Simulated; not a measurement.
## Y2Ti2O7 (Fd-3m): a sound gap and some common mistakes

A sound LDA run on Y2Ti2O7 (Fd-3m) is set beside faulty ones.

Calculated with an electronic-structure code; DFT, LDA, plane waves, PAW.

In doubt: too few empty bands were carried (step 5), so the values of those runs are not to be relied on.

### 1. The structure

The structure is cubic, space group Fd-3m (No. 227). Conventional cell: a = 10.099 Å, b = 10.099 Å, c = 10.099 Å, α = 90.00°, β = 90.00°, γ = 90.00°. Y has 8 O at 2.19 to 2.48 Å nearest. Nearest to Ti lie 6 O at 1.96 Å. Nearest to O lie 2 Ti at 1.96 Å and 2 Y at 2.48 Å. O has 4 Y at 2.19 Å nearest. Farther neighbours and most contacts between anions are not listed.

Geometry: measured cell, ions relaxed with LDA. The runs that relaxed it are not among those shown. The default PAW set here is soft_2. Its files were made with PBE.

### 2. The sound run: LDA bands

The cheap functional maps the bands first; the places of the edges decide which points the dearer methods must see.

input.yaml reads:

```yaml
crystal:
  lattice:
    - [0.0, 5.0493, 5.0493]
    - [5.0493, 0.0, 5.0493]
    - [5.0493, 5.0493, 0.0]
  atoms:
    - { symbol: "Y", position: [0.125, 0.125, 0.125] }
    - { symbol: "Y", position: [0.625, 0.125, 0.125] }
    - { symbol: "Y", position: [0.125, 0.125, 0.625] }
    - { symbol: "Y", position: [0.125, 0.625, 0.125] }
    - { symbol: Ti, position: [0.625, 0.625, 0.625] }
    - { symbol: Ti, position: [0.125, 0.625, 0.625] }
    - { symbol: Ti, position: [0.625, 0.625, 0.125] }
    - { symbol: Ti, position: [0.625, 0.125, 0.625] }
    - { symbol: O, position: [0.5454541437, 0.9545458563, 0.9545458563] }
    - { symbol: O, position: [0.7045458563, 0.2954541437, 0.7045458563] }
    - { symbol: O, position: [0.9545458563, 0.5454541437, 0.5454541437] }
    - { symbol: O, position: [0.2954541437, 0.7045458563, 0.2954541437] }
    - { symbol: O, position: [0.9545458563, 0.5454541437, 0.9545458563] }
    - { symbol: O, position: [0.7045458563, 0.7045458563, 0.2954541437] }
    - { symbol: O, position: [0.5454541437, 0.9545458563, 0.5454541437] }
    - { symbol: O, position: [0.2954541437, 0.2954541437, 0.7045458563] }
    - { symbol: O, position: [0.7045458563, 0.2954541437, 0.2954541437] }
    - { symbol: O, position: [0.9545458563, 0.9545458563, 0.5454541437] }
    - { symbol: O, position: [0.2954541437, 0.7045458563, 0.7045458563] }
    - { symbol: O, position: [0.5454541437, 0.5454541437, 0.9545458563] }
    - { symbol: O, position: [0.0, 0.0, 0.0] }
    - { symbol: O, position: [0.25, 0.25, 0.25] }
kpoints:
  mp_grid: { grid: [4, 4, 4] }
  band_path:
    path:
      - [[0.0, 0.0, 0.0], [0.5, 0.0, 0.5], [0.625, 0.25, 0.625]]
      - [[0.375, 0.375, 0.75], [0.0, 0.0, 0.0], [0.5, 0.5, 0.5], [0.5, 0.25, 0.75], [0.5, 0.0, 0.5]]
    npoints: 10
hamiltonian:
  xc: lda
scf:
  occupations: { method: fermi_dirac, width: 0.02 }
  n_extra_bands: 11
output:
  eigenvalues: true
```

On the command line:

```console
dft run input.yaml --threads 24 --pin off --max-ram 82944MiB --backend cuda --events-out ev --progress --plain --runs-dir out --devices 1 --max-vram 78GiB
```

Numbers of over 12 decimals in the logs are rounded to 6 here.

Log:

```text
scf.n_extra_bands = 11 over 88 filled bands (N_el = 176.0): the run solves 99 bands
GPUs: using 1 of 1 available (devices: 1).
Engine: dft, aarch64-unknown-linux-gnu
Pseudopotentials: kind: paw
Pseudopotential: Y, paw, valence charge 11, recommended cutoff 420 eV (normal), Y.paw
Pseudopotential: Ti, paw, valence charge 12, recommended cutoff 420 eV (normal), Ti.paw
Pseudopotential: O, paw, valence charge 6, recommended cutoff 420 eV (normal), O.paw
Functional definition: SPW92
  exchange = slater_x
  correlation = pw_c
device memory: the entry about to start is reckoned to put 14.8 GiB on a device that reports 154.9 GiB free (of which the cap on the GPU budget leaves the run 78.0 GiB)
GPU FFT provider: cuFFT
GPU libraries: cuBLAS 13.8.1, cuFFT 12.4.0, cuSOLVER 12.3.2
GPU matrix products: emulated (plane waves: as basis.precision tells), large ones in fixed point in workspaces of 1.00 GiB
Crystal: 22 atoms, lattice volume = 257.468 Å³
Basis set: ecut = 420 eV, 5029 PW (Γ)
Bands: 99, of which v1, the nominal top of the filled ones, is band 88 counted from 1 (87 counted from 0)
Symmetry: 48 space group operations
Space group: Fd-3m (ITA 227), of the structure as read, at distance tolerance 6.4e-5 Å
k-points: 8 of 64
Non-local potential: Y, projectors of the file, l = 0: 3, l = 1: 2, l = 2: 2, l = 3: 1
Non-local potential: Ti, projectors of the file, l = 0: 3, l = 1: 2, l = 2: 3, l = 3: 1
Non-local potential: O, projectors of the file, l = 0: 2, l = 1: 2, l = 2: 1
PAW form: soft (Blöchl's): semilocal exchange-correlation on the pseudo side does not see the compensation charge
PAW frozen core: Y, regenerated for the run's functional, and the local potential with it (the file was generated under x = pbe(κ = 0.804, μ = 0.219515), c = pbe(β = 0.066725))
PAW frozen core: Ti, regenerated for the run's functional, and the local potential with it (the file was generated under x = pbe(κ = 0.804, μ = 0.219515), c = pbe(β = 0.066725))
PAW frozen core: O, regenerated for the run's functional, and the local potential with it (the file was generated under x = pbe(κ = 0.804, μ = 0.219515), c = pbe(β = 0.066725))
PAW one-centre angular grid: Y, 590 points (default); XC on 64 Gauss nodes
PAW one-centre angular grid: Ti, 590 points (default); XC on 64 Gauss nodes
PAW one-centre angular grid: O, 110 points (default); XC on 64 Gauss nodes
Initial density: superposition of atomic densities (neutral atoms: chi_scale 0, normalization atom), corrected by the library's trained network
Initial wavefunctions: pseudopotential atomic-orbital guess
GPU buffer pool allocated for 110592 grid points (all kernels)
GPU transforms: local potential and band sums: pruned to the plane-wave sphere, on 48×48×48
Functional: x = slater, c = lda
SCF iter   1: F=—  HF=-32598.139111 eV  |F-HF|=—  |Δ(HF+E_count)|=         —  Δρ=1.83e-2  dr2=7.74e-1  ethr=1.77e-3  ⟨swp⟩=5.0  Hψ=3090  notcnv=0
preconditioner: auto → Resta (q_TF=auto, 2.561 Å⁻¹)  ε∞=6.4  [insulator: Δε(μ)=2.609 eV  Ē_g=11.641 eV  σ=0.020 eV  W_gap=1.00  n_scr=64 (ndim 8)  ℏωp=27.0 eV  f_vac=0.019  D(μ)=0.00/eV (n_scr^D=0)  ε∞_Penn≈6.4]
SCF iter   2: F=—  HF=-32597.982647 eV  |F-HF|=—  |Δ(HF+E_count)|=   1.56e-1  Δρ=7.93e-3  dr2=1.24e-1  ethr=4.40e-4  ⟨swp⟩=2.0  Hψ=1459  notcnv=0  defer=18
SCF iter   3: F=—  HF=-32597.959399 eV  |F-HF|=—  |Δ(HF+E_count)|=   2.32e-2  Δρ=2.92e-3  dr2=1.62e-2  ethr=7.04e-5  ⟨swp⟩=3.0  Hψ=1190  notcnv=0  defer=18
SCF iter   4: F=—  HF=-32597.956251 eV  |F-HF|=—  |Δ(HF+E_count)|=   3.15e-3  Δρ=1.14e-3  dr2=2.81e-3  ethr=9.20e-6  ⟨swp⟩=2.0  Hψ=1155  notcnv=0  defer=18
SCF iter   5: F=—  HF=-32597.955985 eV  |F-HF|=—  |Δ(HF+E_count)|=   2.66e-4  Δρ=3.73e-4  dr2=3.38e-4  ethr=1.60e-6  ⟨swp⟩=2.0  Hψ=1137  notcnv=0  defer=18
SCF iter   6: F=—  HF=-32597.954937 eV  |F-HF|=—  |Δ(HF+E_count)|=   1.05e-3  Δρ=1.10e-4  dr2=3.29e-5  ethr=1.92e-7  ⟨swp⟩=2.0  Hψ=1152  notcnv=0  defer=18
SCF iter   7: F=—  HF=-32597.955783 eV  |F-HF|=—  |Δ(HF+E_count)|=   8.47e-4  Δρ=1.59e-5  dr2=4.53e-7  ethr=1.87e-8  ⟨swp⟩=2.0  Hψ=1057  notcnv=0  defer=18
SCF iter   8: F=-32597.955783 eV  HF=-32597.955783 eV  |F-HF|=2.37e-8  |Δ(HF+E_count)|=   2.55e-7  Δρ=4.09e-6  dr2=4.66e-8  ethr=5.68e-11  ⟨swp⟩=8.1  Hψ=2201  notcnv=0
SCF 1 converged in 8 iterations: F = -32597.955783 eV  dr2 = 4.66e-8
[...]
device memory: the entry about to start is reckoned to put 14.2 GiB on a device that reports 154.9 GiB free (of which the cap on the GPU budget leaves the run 78.0 GiB)
NSCF: frozen V_eff on 62 k-points, pencils in batches of 32, up to order 436
SCF converged after 8 iterations
Free energy (F): -32597.955783 eV
Harris-Foulkes:  -32597.955783 eV  (|F-HF|=2.37e-8)
Internal energy: -32597.955783 eV  (E = F + TS)
E sigma→0 (E₀):  -32597.955783 eV
Fermi energy:    10.667969 eV
--- Per-component energies (eV) ---
  E_band       = -1043.013795
  E_kinetic    = 4755.487073
  E_local      = -10174.832793  (includes V_loc(G=0)·N_el)
  E_nonlocal   = 934.501511
  E_hartree    = 3726.413228
  E_xc         = -2101.456508
  E_vxc        = -2602.947156  (∫ρ·V_xc dr)
  E_paw        = -16940.477875  (= ΣΔE_a)
  E_vpaw       = -1408.095042  (= ΣTr[D̂ρ^β])
  E_aug_tail   = 0.036109  (compensation charges beyond the density's cutoff)
  E_ewald      = -12801.605573
  E_core_change = 3.979045  (= ΣΔE_core)
  E_smearing   = -0.000000  (= −TS)
  E_closure    = 0.000000  (closes the sum)
  Σ components = -32597.955783   (vs F -32597.955783, Δ=0.00e0)
--- Band table (eV; the first three rows and the last of 8) ---
  k-point 0: bands = [... 84 lower, 8.4218, 9.2444, 9.2444, 9.2444, 12.0530, 12.0530, 12.2226, 12.2572, ... 7 higher]
  k-point 1: bands = [... 84 lower, 8.6204, 8.7632, 9.0279, 9.0279, 12.2196, 12.2196, 12.3477, 12.4255, ... 7 higher]
  k-point 2: bands = [... 84 lower, 8.7836, 8.7836, 8.8848, 8.8848, 12.2643, 12.2643, 12.3974, 12.4354, ... 7 higher]
  k-point 7: bands = [... 84 lower, 8.7398, 8.7398, 9.0315, 9.0315, 12.3350, 12.3350, 12.5135, 12.5135, ... 7 higher]
```

Elapsed: 1.9 s, on 1 × NVIDIA GB200 (shared by 2 runs) with 24 threads of Arm Neoverse V2, shared host; peak memory 1.1 GiB; 4.5 s of CPU time.

In the SCF lines HF is the Harris–Foulkes energy and dr2 the Hartree energy of the density residual, in eV; the loop may stop once dr2 is under the threshold and the program's other checks hold. Hψ counts applications of the Hamiltonian.

This step gave:

```yaml
filled_bands: 88
gap: 2.797 eV
valence_top_at: X
conduction_bottom_at: Γ
least_direct_gap: 2.809 eV
```

The gap is indirect, with the least direct gap 0.012 eV higher.

### 3. Faulty input 1

Edit input.yaml of step 2 so:

```diff
@@ -32,5 +32,9 @@
     path:
-      - [[0.0, 0.0, 0.0], [0.5, 0.0, 0.5], [0.625, 0.25, 0.625]]
-      - [[0.375, 0.375, 0.75], [0.0, 0.0, 0.0], [0.5, 0.5, 0.5], [0.5, 0.25, 0.75], [0.5, 0.0, 0.5]]
-    npoints: 10
+      - [0.0, 0.0, 0.0]
+      - [0.5, 0.0, 0.5]
+      - [0.625, 0.25, 0.625]
+      - [0.375, 0.375, 0.75]
+      - [0.5, 0.5, 0.5]
+      - [0.5, 0.25, 0.75]
+    npoints: 1
 hamiltonian:
@@ -38,4 +42,5 @@
 scf:
-  occupations: { method: fermi_dirac, width: 0.02 }
+  occupations: { method: fixed }
   n_extra_bands: 11
+  max_iter: 3
 output:
```

Log:

```text
scf.n_extra_bands = 11 over 88 filled bands (N_el = 176.0): the run solves 99 bands
GPUs: using 1 of 1 available (devices: 1).
[... 8 set-up lines left out ...]
device memory: the entry about to start is reckoned to put 14.8 GiB on a device that reports 168.8 GiB free (of which the cap on the GPU budget leaves the run 78.0 GiB)
GPU FFT provider: cuFFT
GPU libraries: cuBLAS 13.8.1, cuFFT 12.4.0, cuSOLVER 12.3.2
GPU matrix products: emulated (plane waves: as basis.precision tells), large ones in fixed point in workspaces of 1.00 GiB
Crystal: 22 atoms, lattice volume = 257.468 Å³
Basis set: ecut = 420 eV, 5029 PW (Γ)
Bands: 99, of which v1, the nominal top of the filled ones, is band 88 counted from 1 (87 counted from 0)
[... 2 set-up lines left out ...]
k-points: 8 of 64
[... 12 set-up lines left out ...]
GPU buffer pool allocated for 110592 grid points (all kernels)
GPU transforms: local potential and band sums: pruned to the plane-wave sphere, on 48×48×48
[... 1 set-up line left out ...]
SCF iter   1: F=—  HF=-32598.138233 eV  |F-HF|=—  |Δ(HF+E_count)|=         —  Δρ=1.83e-2  dr2=7.72e-1  ethr=1.77e-3  ⟨swp⟩=9.0  Hψ=6859  notcnv=0
preconditioner: auto → Resta (q_TF=auto, 2.561 Å⁻¹)  ε∞=6.4  [insulator: Δε(μ)=2.609 eV  Ē_g=11.641 eV  n_scr=64 (ndim 8)  ℏωp=27.0 eV  f_vac=0.019  ε∞_Penn≈6.4]
SCF iter   2: F=—  HF=-32597.982750 eV  |F-HF|=—  |Δ(HF+E_count)|=   1.55e-1  Δρ=7.87e-3  dr2=1.22e-1  ethr=4.39e-4  ⟨swp⟩=6.6  Hψ=4798  notcnv=0
SCF iter   3: F=—  HF=-32597.959956 eV  |F-HF|=—  |Δ(HF+E_count)|=   2.28e-2  Δρ=2.91e-3  dr2=1.63e-2  ethr=6.91e-5  ⟨swp⟩=6.0  Hψ=4418  notcnv=0
Error: did not converge after 3 iterations: dr2 = 1.63e-2 (threshold 1.00e-7), under the density mixer `msr1`, which `scf.mixing.algorithm: auto` chose by the deck's other keys (type `scf.mixing.algorithm: msr1` to keep it); at k-index 0, counted from 0 in this SCF's own list of k-points, the highest band that the last eigensolve's fill by count filled, 9.283572 eV, and the lowest that it left empty, 12.079421 eV, la [...]
```

It took 0.96 s on 1 × NVIDIA GB200 (shared by 2 runs) with 24 threads; peak memory 0.91 GiB.

**Question.** What is wrong here?

No converged result was reached; the numbers in the log don't describe the system.

The program's message: “Error: did not converge after 3 iterations: dr2 = 1.63e-2 (threshold 1.00e-7), under the density mixer `msr1`, which `scf.mixing.algorithm: auto` chose by the deck's other keys (type `scf.mixing.algor …”

The fault: too few SCF iterations. The loop ends before the density is self-consistent.

### 4. Faulty input 2

Edit input.yaml of step 3 so:

```diff
@@ -29,12 +29,3 @@
 kpoints:
-  mp_grid: { grid: [4, 4, 4] }
-  band_path:
-    path:
-      - [0.0, 0.0, 0.0]
-      - [0.5, 0.0, 0.5]
-      - [0.625, 0.25, 0.625]
-      - [0.375, 0.375, 0.75]
-      - [0.5, 0.5, 0.5]
-      - [0.5, 0.25, 0.75]
-    npoints: 1
+  mp_grid: { grid: [3, 3, 3] }
 hamiltonian:
@@ -42,5 +33,4 @@
 scf:
-  occupations: { method: fixed }
+  occupations: { method: fermi_dirac, width: 0.02 }
   n_extra_bands: 11
-  max_iter: 3
 output:
```

Log:

```text
[...]
GPUs: using 1 of 1 available (devices: 1).
[...]
GPU FFT provider: cuFFT
GPU libraries: cuBLAS 13.8.1, cuFFT 12.4.0, cuSOLVER 12.3.2
[...]
Crystal: 22 atoms, lattice volume = 257.468 Å³
Basis set: ecut = 420 eV, 5029 PW (Γ)
Bands: 99, of which v1, the nominal top of the filled ones, is band 88 counted from 1 (87 counted from 0)
[... 1 set-up line left out ...]
[...]
k-points: 4 of 27
[...]
GPU buffer pool allocated for 110592 grid points (all kernels)
[...]
SCF iter   1: F=—  HF=-32598.130470 eV  |F-HF|=—  |Δ(HF+E_count)|=         —  Δρ=1.83e-2  dr2=7.69e-1  ethr=1.77e-3  ⟨swp⟩=4.8  Hψ=1536  notcnv=0
[...]
SCF iter   8: F=-32597.947762 eV  HF=-32597.947762 eV  |F-HF|=1.47e-8  |Δ(HF+E_count)|=   2.57e-7  Δρ=3.68e-6  dr2=3.68e-8  ethr=5.68e-11  ⟨swp⟩=8.0  Hψ=1025  notcnv=0
SCF 1 converged in 8 iterations: F = -32597.947762 eV  dr2 = 3.68e-8
[...]
SCF converged after 8 iterations
Free energy (F): -32597.947762 eV
[...]
Internal energy: -32597.947762 eV  (E = F + TS)
E sigma→0 (E₀):  -32597.947762 eV
Fermi energy:    10.652971 eV
[...]
--- Band table (eV) ---
  k-point 0: bands = [... 84 lower, 8.4221, 9.2447, 9.2447, 9.2447, 12.0519, 12.0519, 12.2218, 12.2561, ... 7 higher]
  k-point 1: bands = [... 84 lower, 8.7233, 8.7233, 8.9445, 8.9445, 12.2472, 12.2472, 12.3936, 12.4325, ... 7 higher]
  k-point 2: bands = [... 84 lower, 8.6355, 8.6355, 9.1562, 9.1562, 12.3664, 12.4154, 12.4192, 12.5336, ... 7 higher]
  k-point 3: bands = [... 84 lower, 8.6470, 8.7549, 8.9348, 9.1361, 12.2709, 12.3870, 12.4805, 12.5102, ... 7 higher]
```

It took 1.2 s on 1 × NVIDIA GB200 (shared by 2 runs) with 24 threads; peak memory 1 GiB; 2.2 s of CPU time.

It printed:

- Fermi energy: 10.65 eV
- gap: 2.807 eV
- least direct gap: 2.807 eV

Question: What is wrong here?

The run ended normally, though the input holds a fault or crude settings.

The fault: gap read off a coarse mesh, no band path. The gap is then the least over a few points, which may miss the edges; the density is rough too. The gap by band count reads 2.81 eV against 2.80 eV.

### 5. Faulty input 3

Edit input.yaml of step 4 so:

```diff
@@ -29,3 +29,12 @@
 kpoints:
-  mp_grid: { grid: [3, 3, 3] }
+  mp_grid: { grid: [4, 4, 4] }
+  band_path:
+    path:
+      - [0.0, 0.0, 0.0]
+      - [0.5, 0.0, 0.5]
+      - [0.625, 0.25, 0.625]
+      - [0.375, 0.375, 0.75]
+      - [0.5, 0.5, 0.5]
+      - [0.5, 0.25, 0.75]
+    npoints: 1
 hamiltonian:
@@ -33,4 +42,4 @@
 scf:
-  occupations: { method: fermi_dirac, width: 0.02 }
-  n_extra_bands: 11
+  occupations: { method: fermi_dirac, width: 2.5 }
+  n_extra_bands: 52
 output:
```

Log:

```text
[...]
GPUs: using 1 of 1 available (devices: 1).
[...]
Crystal: 22 atoms, lattice volume = 257.468 Å³
Basis set: ecut = 420 eV, 5029 PW (Γ)
Bands: 140, of which v1, the nominal top of the filled ones, is band 88 counted from 1 (87 counted from 0)
[... 1 set-up line left out ...]
[...]
k-points: 8 of 64
[...]
SCF iter   1: F=—  HF=-32685.105685 eV  |F-HF|=—  |Δ(HF+E_count)|=         —  Δρ=1.79e-1  dr2=1.02e2  ethr=1.77e-3  ⟨swp⟩=5.4  Hψ=4186  notcnv=0
[...]
SCF iter  10: F=-32668.008343 eV  HF=-32668.008343 eV  |F-HF|=4.05e-9  |Δ(HF+E_count)|=   4.28e-8  Δρ=1.49e-6  dr2=9.67e-9  ethr=5.68e-11  ⟨swp⟩=2.0  Hψ=1856  notcnv=0
WARN: the bands leave out some 6.819e-2 electrons a cell, over the threshold 1e-3 (by scf.eigensolver.empty_state_threshold): the first level above them, at 23.0123 eV, would hold 1.700e-2 of 2 at k-index 2, k = (0.0000, 0.0000, -0.5000) — raise scf.n_extra_bands (try 272 bands in all)
SCF 1 converged in 10 iterations: F = -32668.008343 eV  dr2 = 9.67e-9
[...]
NSCF: frozen V_eff on 6 k-points
SCF converged after 10 iterations
Free energy (F): -32668.008343 eV
[...]
Internal energy: -32510.145915 eV  (E = F + TS)
E sigma→0 (E₀):  -32589.077129 eV
Entropy (-TS):   -157.862428 eV (-7175.565 meV/atom)
Fermi energy:    11.113926 eV
[...]
--- Band table (eV; the first three rows and the last of 8) ---
[...]
```

It took 1.4 s on 1 × NVIDIA GB200 (shared by 2 runs) with 24 threads; peak memory 1 GiB; 3.5 s of CPU time.

It printed:

| Property | Result |
| --- | --- |
| Fermi energy | 11.11 eV |
| gap | 5.297 eV |
| least direct gap | 5.297 eV |

Question: What is wrong here?

The run ended normally, though the input holds a fault or crude settings.

The fault: smearing of electronvolts. Such a width moves electrons across the gap and changes the density. The gap by band count reads 5.30 eV against 2.80 eV.

### 6. Faulty input 4

Edit input.yaml of step 5 so:

```diff
@@ -30,11 +30,2 @@
   mp_grid: { grid: [4, 4, 4] }
-  band_path:
-    path:
-      - [0.0, 0.0, 0.0]
-      - [0.5, 0.0, 0.5]
-      - [0.625, 0.25, 0.625]
-      - [0.375, 0.375, 0.75]
-      - [0.5, 0.5, 0.5]
-      - [0.5, 0.25, 0.75]
-    npoints: 1
 hamiltonian:
@@ -42,4 +33,5 @@
 scf:
-  occupations: { method: fermi_dirac, width: 2.5 }
-  n_extra_bands: 52
+  occupations: { method: fixed }
+  n_extra_bands: 11
+  mixing_beta: 0.3
 output:
```

Log:

```text
Error: YAML parse error: error: line 36 column 3: unknown field `mixing_beta`, expected one of max_iter, algorithm, n_extra_bands, self_checks, convergence, lower_state_search, omitted_lower_state_checks, lower_solution_reach, mixing, occupations, eigensolver, initial_density, exx
  --> <input>:36:3
   |
34 |   occupations: { method: fixed }
35 |   n_extra_bands: 11
36 |   mixing_beta: 0.3
   |   ^ unknown field `mixing_beta`, expected one of max_iter, algorithm, n_extra_bands, self_checks, convergence, lower_state_search, omitted_lower_state_checks, lower_solution_reach, mixing, occupations, eigensolver, initial_density, exx
37 | output:
38 |   eigenvalues: true
   |
```

Wall time 0.03 s (24 threads); peak memory 0.018 GiB.

Q: What is the fault?

The run ended with an error.

The program's message: “Error: YAML parse error: error: line 36 column 3: unknown field `mixing_beta`, expected one of max_iter, algorithm, n_extra_bands, self_checks, convergence, lower_state_search, omitted_lower_state_che …”

The fault: a key or word of another program. The word belongs to another program; here the wavefunction cutoff is basis.ecutwfc, the mesh kpoints.mp_grid and the screened hybrid hse06.

### 7. What came out

```json
{
 "sound run": "gap 2.80 eV",
 "too few SCF iterations": "not converged",
 "gap read off a coarse mesh, no band path": "converged, gap 2.81 eV",
 "smearing of electronvolts": "converged, gap 5.30 eV",
 "a key or word of another program": "refused"
}
```

In words: 2 of the 4 faulty inputs ran to the end and printed a gap: a normal exit is no proof of a sound input, and warnings, forces and pressure in the log are worth a look. One did no harm to the gap here: gap read off a coarse mesh, no band path.

[Paths, hosts, dates, memory and timing lines, banners, echoed tables and standing remarks are left out of the program output.]

[Logs are printed without paths, hosts, clocks, repeated set-up lines and the standing remarks that a program may print on its own settings, such as how far it seeks lower states.]

[Runs of the session that timed out or met a known fault of the program may be left out.]

[Cells called generated may have been cut or substituted from an entry of the Crystallography Open Database or the Materials Project.]

[Hosts, paths, dates, database ids (printed as entryN), source tags and the programs' standing remarks are cut or masked in the printed files.]
